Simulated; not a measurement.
# Fe4N: parallel and opposed starts, part 2 of 2

Wanted: the moments of Fe4N and the energy of each order that was tried.

Plane-wave spin-polarised DFT; first run at PBEsol; each input names its own settings.

So far, largest site moment (μB): step 2 (start 1: ferro ++++) 2.95; step 3 (start 2: antiferro ++−−) 2.95; step 4 (order 3, typed as antiferro q=(0,1/2,1/2) +−+−+−+−) 2.93.

## 5. Order 4, typed as antiferro q=(0,0,1/2) +−+−+−−+

Level of this step: PBEsol; plane-wave spin-polarised DFT, collinear, PAW, self-consistent single point; PAW set soft_1.

A self-consistent run from these starting moments shows which magnetic state they lead to.

This order needs a doubled cell of 10 atoms.

This run holds the same structure in another cell (b 7.347 → 3.674 Å, c 5.195 → 7.347 Å, α 45.0 → 90.0°).

input.yaml reads:

```yaml
crystal:
  lattice:
    - [3.673673, 0.0, 0.0]
    - [0.0, 3.673673, 0.0]
    - [0.0, 0.0, 7.347346]
  atoms:
    - { symbol: Fe, position: [0.0, 0.5, 0.25], spin: 2.8 }
    - { symbol: Fe, position: [0.0, 0.5, 0.75], spin: -2.8 }
    - { symbol: Fe, position: [0.5, 0.5, 0.0], spin: 2.8 }
    - { symbol: Fe, position: [0.5, 0.5, 0.5], spin: -2.8 }
    - { symbol: Fe, position: [0.5, 0.0, 0.25], spin: 2.8 }
    - { symbol: Fe, position: [0.5, 0.0, 0.75], spin: -2.8 }
    - { symbol: Fe, position: [0.0, 0.0, 0.0], spin: -2.8 }
    - { symbol: Fe, position: [0.0, 0.0, 0.5], spin: 2.8 }
    - { symbol: "N", position: [0.5, 0.5, 0.25] }
    - { symbol: "N", position: [0.5, 0.5, 0.75] }
magnetization:
  spin_polarized: true
kpoints:
  mp_grid: { grid: [12, 12, 6] }
hamiltonian:
  xc: pbesol
  pseudopotentials: { kind: paw, paw: { folder: soft_1 }, xc_functional: pbe }
scf:
  occupations: { method: fermi_dirac, width: 0.1 }
  lower_state_search: "off"
checkpoint:
  write: ground.run
  compress: false
  write_wavefunctions: false
  write_every: 100000
```

Started as:

```console
> dft run input.yaml --threads 4 --pin off --max-ram 8192MiB --backend cpu --events-out ev --progress --plain --runs-dir out
```

Numbers of over 12 decimals in the logs are rounded to 6 here.

The log of the run:

```text
[...]
Crystal: 10 atoms, lattice volume = 99.159 Å³
Basis set: ecut = 420 eV, 1921 PW (Γ)
Bands: 97, of which v1, the nominal top of the filled ones, is band 69 counted from 1 (68 counted from 0)
Symmetry: 8 space group operations
[...]
k-points: 112 of 864 (time reversal used)
[...]
Starting moments: Σ|m| = 22.4 μB on 8 of 10 sites
[...]
Free energy (F): -36348.757816 eV
[...]
Internal energy: -36348.433308 eV  (E = F + TS)
E sigma→0 (E₀):  -36348.595562 eV
Entropy (-TS):   -0.324508 eV (-32.451 meV/atom)
Fermi energy:    18.773487 eV
[...]
[key lines of the parts left out:]
SCF converged after 45 iterations
Magnetization: 0.0000 μB (69.0000 up, 69.0000 down)
```

The job ended after 1.7 min (4 threads of Arm Neoverse V2, shared host; peak memory 1.3 GiB; 6.7 min of CPU time).

The run ends antiferromagnetic, with moments up to 2.93 μB; some typed moments turned over, 16.7 meV an atom above the first run in free energy.

## 6. Order 5, typed as antiferro q=(1/2,1/2,1/2) +−+−+−+−

The density is converged from the given moments; the state reached depends on that start.

The cell is doubled to 10 atoms to hold this order.

This run holds the same structure in another cell (a 3.674 → 7.347 Å, b 3.674 → 5.195 Å, c 7.347 → 5.195 Å, α 90.0 → 60.0°, β 90.0 → 45.0°, γ 90.0 → 45.0°).

input.yaml, the sections that differ from step 5:

```yaml
crystal:
  lattice:
    - [7.347346, 0.0, 0.0]
    - [3.673673, 3.673673, 0.0]
    - [3.673673, 0.0, 3.673673]
  atoms:
    - { symbol: Fe, position: [0.5, 0.5, 0.5], spin: 2.8 }
    - { symbol: Fe, position: [0.0, 0.5, 0.5], spin: -2.8 }
    - { symbol: Fe, position: [0.0, 0.5, 0.0], spin: 2.8 }
    - { symbol: Fe, position: [0.5, 0.5, 0.0], spin: -2.8 }
    - { symbol: Fe, position: [0.0, 0.0, 0.5], spin: 2.8 }
    - { symbol: Fe, position: [0.5, 0.0, 0.5], spin: -2.8 }
    - { symbol: Fe, position: [0.0, 0.0, 0.0], spin: 2.8 }
    - { symbol: Fe, position: [0.5, 0.0, 0.0], spin: -2.8 }
    - { symbol: "N", position: [0.75, 0.5, 0.5] }
    - { symbol: "N", position: [0.25, 0.5, 0.5] }
kpoints:
  mp_grid: { grid: [6, 12, 12] }
# magnetization, hamiltonian, scf, checkpoint: as in step 5
```

The log of the run:

```text
[...]
Crystal: 10 atoms, lattice volume = 99.159 Å³
Basis set: ecut = 420 eV, 1917 PW (Γ)
Bands: 97, of which v1, the nominal top of the filled ones, is band 69 counted from 1 (68 counted from 0)
Symmetry: 12 space group operations
[...]
k-points: 98 of 864
[...]
Starting moments: Σ|m| = 22.4 μB on 8 of 10 sites
[...]
Free energy (F): -36348.107221 eV
[...]
Internal energy: -36347.615193 eV  (E = F + TS)
E sigma→0 (E₀):  -36347.861207 eV
Entropy (-TS):   -0.492027 eV (-49.203 meV/atom)
Fermi energy:    18.772198 eV
[...]
[key lines of the parts left out:]
SCF converged after 32 iterations
Magnetization: 0.0000 μB (69.0000 up, 69.0000 down)
```

Wall time 36 s (4 threads); peak memory 1.3 GiB.

The run ends antiferromagnetic, with moments up to 3.00 μB; some typed moments fell under 0.15 μB, 81.8 meV an atom above the first run in free energy.

## 7. The states side by side

Lowest of the starts tried; no proof of the ground state; «order kept» is no where a typed moment turned over or fell under 0.15 μB. Ranking, by row:

| typed order | final state | order kept | energy over the lowest (meV an atom) | energy (meV a magnetic atom) | largest moment (μB) | net moment (μB a cell) | atoms |
| --- | --- | --- | --- | --- | --- | --- | --- |
| ferro ++++ | ferromagnetic | yes | 0 | 0 | 2.951 | 7.593 | 5 |
| antiferro ++-- | ferromagnetic | no | 0 | 0 | 2.951 | -7.593 | 5 |
| antiferro q=(0,0,1/2) +-+-+--+ | antiferromagnetic | no | 16.75 | 20.93 | 2.934 | 0 | 10 |
| antiferro q=(0,1/2,1/2) +-+-+-+- | antiferromagnetic | no | 43.23 | 54.04 | 2.931 | 0 | 10 |
| antiferro q=(1/2,1/2,1/2) +-+-+-+- | antiferromagnetic | no | 81.81 | 102.3 | 2.998 | 0 | 10 |

## 8. Outcome

```
lowest state found                : ferromagnetic (typed ferro ++++)
largest site moment in that state : 2.95 μB
net moment a cell in that state   : 7.59 μB
next state                        : antiferromagnetic, 20.9 meV a magnetic atom higher
```

In words: Of the runs that finished, the ferromagnetic state from the start «ferro ++++» lies lowest, with moments up to 2.95 μB, 21 meV a magnetic atom below the next, an antiferromagnetic state. 4 of 5 starts lost or turned typed moments, so their energies belong to the state reached, not the one typed. A coupling run on the lowest state with moments reads a negative rotation (-72 meV a cell at q = (0.00, 0.00, -0.50) of its cell, a point of a coarse mesh), so another order, collinear or not, may lie lower; for orders in the ranking the self-consistent energies outweigh this reading.

To bear in mind: Only free energies at a smearing of 0.1 eV are compared; with states at the Fermi level the differences shift at zero width. Only 4 distinct end states were reached, which is no proof of the ground state: further patterns and wavevectors are not in the ranking. The cell is a computed entry of a database, at its computed volume; whether it is the phase that this substance takes at low temperature was not checked, so the results belong to this structure alone. The program's own search for lower states was off in the run that this rests on.

[Logs and program files are shortened in this print: banners, set-up blocks, solver, clock and traceback lines can be left out without a mark of their own.]

[Logs are printed without paths, hosts, clocks, repeated set-up lines and the standing remarks that a program may print on its own settings, such as how far it seeks lower states.]

[Hosts, paths, dates, database ids (printed as entryN), source tags and the programs' standing remarks are cut or masked in the printed files.]

[Where a cell is said to come from a database of computed structures, the database is the Materials Project.]
